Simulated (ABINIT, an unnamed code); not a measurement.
## A GW run on CsNbN2 (Fd-3m) in ABINIT, with inputs changed

What do changed inputs do to GW on CsNbN2 (Fd-3m)?

Method: PBEsol and many-body steps on it, plane waves, in ABINIT 10.8.3.

## Step 1: The structure

Symmetry: Fd-3m, No. 227, cubic system. The conventional cell has a = 8.962 Å, b = 8.962 Å, c = 8.962 Å, α = 90.00°, β = 90.00°, γ = 90.00°. Cs has 12 N at 3.72 Å and 4 Cs at 3.88 Å and 4 Nb at 3.88 Å nearest. Nearest to Nb lie 4 N at 1.94 Å. Nearest to N lie 2 Nb at 1.94 Å and 6 Cs at 3.72 Å. Farther neighbours and most contacts between anions are not listed.

The cell and positions are those that the Materials Project relaxed with its own functionals (PBE, PBE+U or r2SCAN), kept fixed. Spin-orbit coupling is left out unless a step names it.

## Step 2: Screening, 2×2×2 mesh, 225 bands, screening to 141.5 eV

This step: ABINIT 10.8.3; RPA screening on PBEsol, plane waves, norm-conserving pseudopotentials.

The RPA dielectric matrix is built and inverted for each q.

The input, run.abi:

```
acell 3*1.0 Angstrom
rprim 
  -0.000000000000 4.481159291200 4.481159291200
  4.481159291200 -0.000000000000 4.481159291200
  4.481159291200 4.481159291200 -0.000000000000
ntypat 3
znucl 55 41 7
natom 8
typat 1 1 2 2 3 3 3 3
xred 
  0.250000000000 0.250000000000 0.250000000000
  0.000000000000 0.000000000000 -0.000000000000
  0.750000000000 0.750000000000 0.750000000000
  0.500000000000 0.500000000000 0.500000000000
  0.625000000000 0.625000000000 0.625000000000
  0.125000000000 0.625000000000 0.625000000000
  0.625000000000 0.125000000000 0.625000000000
  0.625000000000 0.625000000000 0.125000000000
pp_dirpath "pseudos"
pseudos "Cs.upf, Nb.upf, N.upf"
ecut 37
ngkpt 2 2 2
nshiftk 1
shiftk 0 0 0
kptopt 1
chksymbreak 0
istwfk *1
occopt 1
irdwfk 1
optdriver 3
nband 225
ecuteps 5.2
inclvkb 2
awtr 1
symchi 1
indata_prefix "in"
outdata_prefix "out"
tmpdata_prefix "tmp"
```

Launch:

```console
OMP_NUM_THREADS=1 mpirun -n 4 abinit run.abi > log
```

Output:

```text
.Version 10.8.3 of ABINIT. v10.8.2 released Aug 2026.

 Symmetries : space group Fd -3 m (#227); Bravais cF (face-center cubic)
[... echo of the input left out ...]
== DATASET  1 ==================================================================
-   mpi_nproc: 4, omp_nthreads: 1 (-1 if OMP is not activated)

--- !DatasetInfo
iteration_state: {dtset: 1, }
dimensions: {natom: 8, nkpt: 3, mband: 225, nsppol: 1, nspinor: 1, nspden: 1, mpw: 13107, }
cutoff_energies: {ecut:  37.0, pawecutdg:  -1.0, }
electrons: {nelect:   6.40000000E+01, charge:   0.00000000E+00, occopt:   1.00000000E+00, tsmear:   1.00000000E-02, }

 SCREENING: Calculation of the susceptibility and dielectric matrices

 Based on a program developped by R.W. Godby, V. Olevano, G. Onida, and L. Reining.
 Incorporated in ABINIT by V. Olevano, G.-M. Rignanese, and M. Torrent.
.Using double precision arithmetic ; gwpc =  8

[... cell and pseudopotentials left out ...]
--------------------------------------------------------------------------------

 ==== K-mesh for the wavefunctions ====
 Number of points in the irreducible wedge :     3
[... list of points left out ...]
 Together with 48 symmetry operations and time-reversal symmetry
 yields     8 points in the full Brillouin Zone.

 ==== Q-mesh for the screening function ====
 Number of points in the irreducible wedge :     3
[... list of points left out ...]
 Together with 48 symmetry operations and time-reversal symmetry
 yields     8 points in the full Brillouin Zone.

 setmesh: FFT mesh size selected  =    48x   48x   48
          total number of points  =       110592

 vcoul_init : cutoff-mode = AUXILIARY_FUNCTION
 q-points for optical limit:   1
     1)      0.000010    0.000020    0.000030

- screening: taking advantage of time-reversal symmetry
- Maximum band index for partially occupied states nbvw = 32
- Remaining bands to be divided among processors   nbcw = 193
- Number of bands treated by each node ~48

 Number of electrons calculated from density =   64.0000; Expected =   64.0000
 average of density, n =  0.052697
 r_s =    1.6547
 omega_plasma =   22.1435 [eV]

 calculating chi0 at frequencies [eV] :
  1    0.000000E+00    0.000000E+00
  2    0.000000E+00    2.214352E+01

--------------------------------------------------------------------------------
  q-point number  1        q = ( 0.000000, 0.000000, 0.000000) [r.l.u.]
--------------------------------------------------------------------------------
[... chi0 elements left out ...]
 For q-point:  0.000010 0.000020 0.000030
  dielectric constant =  13.5131
  dielectric constant without local fields =  14.7387

  Average fulfillment of the sum rule on Im[epsilon] for q-point    1 :     71.31  [%]
[... wings left out ...]
  q-point number  2        q = ( 0.500000, 0.000000, 0.000000) [r.l.u.]
--------------------------------------------------------------------------------
[... chi0 elements left out ...]
  Average fulfillment of the sum rule on Im[epsilon] for q-point    2 :     76.80  [%]

 [... 1 further q-points ...]
```

It took 3.4 min on 4 MPI ranks of Intel Xeon Platinum 8259CL at 2.50GHz (Skylake/Cascade Lake), shared host; peak memory 3.2 GiB.

Numbers from this step:

```
ε∞ with local fields, on this mesh, along the program's q direction : 13.51
the same without local fields                                       : 14.74
plasma frequency                                                    : 22.14 eV
plane waves in the screening matrix                                 : 701
```

Local fields lower ε∞ by 8 %. On a Γ-centred mesh this coarse the value itself is usually too large, while a short band sum pulls it down.

## Step 3: Base

The self-energy is evaluated for the states that the input lists, and the levels follow from it, in one-shot runs by the linearised quasiparticle equation.

This step: G0W0 on PBEsol, plane waves, norm-conserving pseudopotentials.

Edit run.abi of step 2 so:

```diff
@@ -29,8 +29,17 @@
 irdwfk 1
-optdriver 3
+optdriver 4
 nband 225
+gwcalctyp 0
+ecutsigx 37
+symsigma 1
+nkptgw 2
+kptgw 
+  0.5000000000 0.0000000000 0.0000000000
+  0.0000000000 0.0000000000 0.0000000000
+bdgw 
+  30 34
+  30 34
 ecuteps 5.2
-inclvkb 2
-awtr 1
-symchi 1
+irdscr 1
+ppmodel 1
 indata_prefix "in"
```

Output:

```text
.Version 10.8.3 of ABINIT. v10.8.2 released Aug 2026.

 Symmetries : space group Fd -3 m (#227); Bravais cF (face-center cubic)
[... echo of the input left out ...]
== DATASET  1 ==================================================================
-   mpi_nproc: 4, omp_nthreads: 1 (-1 if OMP is not activated)

--- !DatasetInfo
iteration_state: {dtset: 1, }
dimensions: {natom: 8, nkpt: 3, mband: 225, nsppol: 1, nspinor: 1, nspden: 1, mpw: 13107, }
cutoff_energies: {ecut:  37.0, pawecutdg:  -1.0, }
electrons: {nelect:   6.40000000E+01, charge:   0.00000000E+00, occopt:   1.00000000E+00, tsmear:   1.00000000E-02, }

 SIGMA: Calculation of the GW corrections

 Based on a program developped by R.W. Godby, V. Olevano, G. Onida, and L. Reining.
 Incorporated in ABINIT by V. Olevano, G.-M. Rignanese, and M. Torrent.
.Using double precision arithmetic ; gwpc =  8

[... cell and pseudopotentials left out ...]
--------------------------------------------------------------------------------

 ==== K-mesh for the wavefunctions ====
 Number of points in the irreducible wedge :     3
[... list of points left out ...]
 Together with 48 symmetry operations and time-reversal symmetry
 yields     8 points in the full Brillouin Zone.

 ==== Q-mesh for screening function ====
 Number of points in the irreducible wedge :     3
[... list of points left out ...]
 Together with 48 symmetry operations and time-reversal symmetry
 yields     8 points in the full Brillouin Zone.

 vcoul_init : cutoff-mode = AUXILIARY_FUNCTION
 q-points for optical limit:   1
     1)      0.000010    0.000020    0.000030
 setmesh: FFT mesh size selected  =    72x   72x   72
          total number of points  =       373248

 Number of electrons calculated from density =   64.0000; Expected =   64.0000
 average of density, n =  0.052697
 r_s =    1.6547
 omega_plasma =   22.1435 [eV]

 === KS Band Gaps ===
  >>>> For spin  1
   Minimum direct gap =   1.6023 [eV], located at k-point      :   0.0000  0.0000  0.0000
   Fundamental gap    =   1.5889 [eV], Top of valence bands at :   0.5000  0.0000  0.0000
                                       Bottom of conduction at :   0.0000  0.0000  0.0000
 SIGMA fundamental parameters:
 PLASMON POLE MODEL  1
 number of plane-waves for SigmaX                13107
 number of plane-waves for SigmaC and W            701
 number of plane-waves for wavefunctions         13107
 number of bands                                   225
 number of independent spin polarizations            1
 number of spinorial components                      1
 number of k-points in IBZ                           3
 number of q-points in IBZ                           3
 number of symmetry operations                      48
 number of k-points in BZ                            8
 number of q-points in BZ                            8
 number of frequencies for dSigma/dE                 9
 frequency step for dSigma/dE [eV]                0.25
 number of omega for Sigma on real axis              0
 max omega for Sigma on real axis  [eV]           0.00
 zcut for avoiding poles [eV]                     0.10

 EPSILON^-1 parameters (SCR file):
 dimension of the eps^-1 matrix on file            701
 dimension of the eps^-1 matrix used               701
 number of plane-waves for wavefunctions         13107
 number of bands                                   225
 number of q-points in IBZ                           3
 number of frequencies                               2
 number of real frequencies                          1
 number of imag frequencies                          1

 matrix elements of self-energy operator (all in [eV])

 Perturbative Calculation

--- !SelfEnergy_ee
iteration_state: {dtset: 1, }
kpoint     : [   0.500,    0.000,    0.000, ]
spin       : 1
KS_gap     :    2.084
QP_gap     :    2.828
Delta_QP_KS:    0.744
data: !SigmaeeData |
     Band     E0 <VxcDFT>   SigX SigC(E0)      Z dSigC/dE  Sig(E)    E-E0       E
       30   4.094 -14.960 -17.906   3.228   0.760  -0.316 -14.746   0.214   4.308
       31   4.094 -14.960 -17.906   3.228   0.760  -0.316 -14.746   0.214   4.308
       32   4.981 -16.049 -18.663   3.126   0.752  -0.330 -15.664   0.384   5.366
       33   7.065 -14.842  -9.572  -3.849   0.794  -0.259 -13.713   1.128   8.194
       34   7.065 -14.842  -9.572  -3.849   0.794  -0.259 -13.713   1.128   8.194

--- !SelfEnergy_ee
iteration_state: {dtset: 1, }
kpoint     : [   0.000,    0.000,    0.000, ]
spin       : 1
KS_gap     :    1.602
QP_gap     :    2.431
Delta_QP_KS:    0.829
data: !SigmaeeData |
     Band     E0 <VxcDFT>   SigX SigC(E0)      Z dSigC/dE  Sig(E)    E-E0       E
       30   4.968 -16.009 -18.622   3.120   0.752  -0.329 -15.627   0.381   5.349
       31   4.968 -16.009 -18.622   3.120   0.752  -0.329 -15.627   0.381   5.349
       32   4.968 -16.009 -18.622   3.120   0.752  -0.329 -15.627   0.381   5.349
       33   6.570 -15.604 -10.197  -3.873   0.789  -0.267 -14.393   1.210   7.781
       34   6.570 -15.604 -10.197  -3.873   0.789  -0.267 -14.393   1.210   7.781

== END DATASET(S) ==============================================================
================================================================================

 -outvars: echo values of variables after computation  --------
           etotal      0.0000000000E+00
            nband         225
             nkpt           3
          spgroup         227
 [... the other variables as echoed above ...]

 Calculation completed.
```

It took 97 s on 4 MPI ranks; peak memory 2.5 GiB; 6.5 min of CPU time.

This step gave:

```yaml
g0w0_gap_on_the_points_computed: 2.415 eV
starting_gap_on_the_mesh: 1.589 eV
k_of_the_valence_top: 0.5, 0, 0
k_of_the_conduction_bottom: 0, 0, 0
z_at_the_valence_top: 0.752
z_at_the_conduction_bottom: 0.789
least_direct_g0w0_gap_on_the_computed_points: 2.432 eV
```

The gap on the mesh goes from 1.59 eV to 2.42 eV, a correction of +0.83 eV.

## Step 4: No symmetry in the self-energy

Edit run.abi of step 3 so:

```diff
@@ -33,3 +33,3 @@
 ecutsigx 37
-symsigma 1
+symsigma 0
 nkptgw 2
```

Output:

```text
.Version 10.8.3 of ABINIT. v10.8.2 released Aug 2026.

 Symmetries : space group Fd -3 m (#227); Bravais cF (face-center cubic)
[... echo of the input left out ...]
== DATASET  1 ==================================================================
-   mpi_nproc: 4, omp_nthreads: 1 (-1 if OMP is not activated)

--- !DatasetInfo
iteration_state: {dtset: 1, }
dimensions: {natom: 8, nkpt: 3, mband: 225, nsppol: 1, nspinor: 1, nspden: 1, mpw: 13107, }
cutoff_energies: {ecut:  37.0, pawecutdg:  -1.0, }
electrons: {nelect:   6.40000000E+01, charge:   0.00000000E+00, occopt:   1.00000000E+00, tsmear:   1.00000000E-02, }

 SIGMA: Calculation of the GW corrections

 Based on a program developped by R.W. Godby, V. Olevano, G. Onida, and L. Reining.
 Incorporated in ABINIT by V. Olevano, G.-M. Rignanese, and M. Torrent.
.Using double precision arithmetic ; gwpc =  8

[... cell and pseudopotentials left out ...]
--------------------------------------------------------------------------------

 ==== K-mesh for the wavefunctions ====
 Number of points in the irreducible wedge :     3
[... list of points left out ...]
 Together with 48 symmetry operations and time-reversal symmetry
 yields     8 points in the full Brillouin Zone.

 ==== Q-mesh for screening function ====
 Number of points in the irreducible wedge :     3
[... list of points left out ...]
 Together with 48 symmetry operations and time-reversal symmetry
 yields     8 points in the full Brillouin Zone.

 vcoul_init : cutoff-mode = AUXILIARY_FUNCTION
 q-points for optical limit:   1
     1)      0.000010    0.000020    0.000030
 setmesh: FFT mesh size selected  =    72x   72x   72
          total number of points  =       373248

 Number of electrons calculated from density =   64.0000; Expected =   64.0000
[...]
number of omega for Sigma on real axis              0
 max omega for Sigma on real axis  [eV]           0.00
 zcut for avoiding poles [eV]                     0.10

 EPSILON^-1 parameters (SCR file):
 dimension of the eps^-1 matrix on file            701
 dimension of the eps^-1 matrix used               701
 number of plane-waves for wavefunctions         13107
 number of bands                                   225
 number of q-points in IBZ                           3
 number of frequencies                               2
 number of real frequencies                          1
 number of imag frequencies                          1

 matrix elements of self-energy operator (all in [eV])

 Perturbative Calculation

--- !SelfEnergy_ee
iteration_state: {dtset: 1, }
kpoint     : [   0.500,    0.000,    0.000, ]
spin       : 1
KS_gap     :    2.084
QP_gap     :    2.828
Delta_QP_KS:    0.744
data: !SigmaeeData |
     Band     E0 <VxcDFT>   SigX SigC(E0)      Z dSigC/dE  Sig(E)    E-E0       E
       30   4.094 -14.960 -17.906   3.228   0.760  -0.316 -14.746   0.214   4.308
       31   4.094 -14.960 -17.906   3.227   0.760  -0.316 -14.746   0.214   4.308
       32   4.981 -16.049 -18.663   3.125   0.752  -0.330 -15.664   0.384   5.366
[...]
--- !SelfEnergy_ee
iteration_state: {dtset: 1, }
kpoint     : [   0.000,    0.000,    0.000, ]
spin       : 1
KS_gap     :    1.602
QP_gap     :    2.431
Delta_QP_KS:    0.829
data: !SigmaeeData |
     Band     E0 <VxcDFT>   SigX SigC(E0)      Z dSigC/dE  Sig(E)    E-E0       E
[...]
33   6.570 -15.604 -10.197  -3.873   0.789  -0.267 -14.393   1.210   7.781
       34   6.570 -15.604 -10.197  -3.873   0.789  -0.267 -14.393   1.210   7.781

== END DATASET(S) ==============================================================
================================================================================

 -outvars: echo values of variables after computation  --------
           etotal      0.0000000000E+00
            nband         225
             nkpt           3
          spgroup         227
 [... the other variables as echoed above ...]

 Calculation completed.
```

Run time: 4 min. Hardware: 4 MPI ranks; peak memory 2.5 GiB; 16 min of CPU time.

Numbers from this step:

```
G0W0 gap on the points computed              : 2.415 eV
starting gap on the mesh                     : 1.589 eV
k of the valence top                         : 0.5, 0, 0
k of the conduction bottom                   : 0, 0, 0
Z at the valence top                         : 0.752
Z at the conduction bottom                   : 0.789
least direct G0W0 gap on the computed points : 2.432 eV
```

Against G0W0 in ABINIT (2×2×2 mesh, 225 bands, screening to 141.5 eV, Godby-Needs plasmon pole), the gap moves by +0.000 eV.

(Continued in part 2 of 2.)

[Paths, hosts, dates, memory and timing lines, banners, echoed tables and standing remarks are left out of the program output.]

[Logs are printed without paths, hosts, clocks, repeated set-up lines and the standing remarks that a program may print on its own settings, such as how far it seeks lower states.]

[Runs of the session that timed out or met a known fault of the program may be left out.]

[Hosts, paths, dates, database ids (printed as entryN), source tags and the programs' standing remarks are cut or masked in the printed files.]

[G0W0 gaps are taken among the corrected bands and points alone; a level outside them can change the order at an edge.]

[Where the unnamed code stands beside ABINIT at settings called matched, ABINIT's density can come from a denser mesh and the files from another edition; pairs whose starting gaps differed by over 0.03 eV were left out, so agreement reads better than it is.]
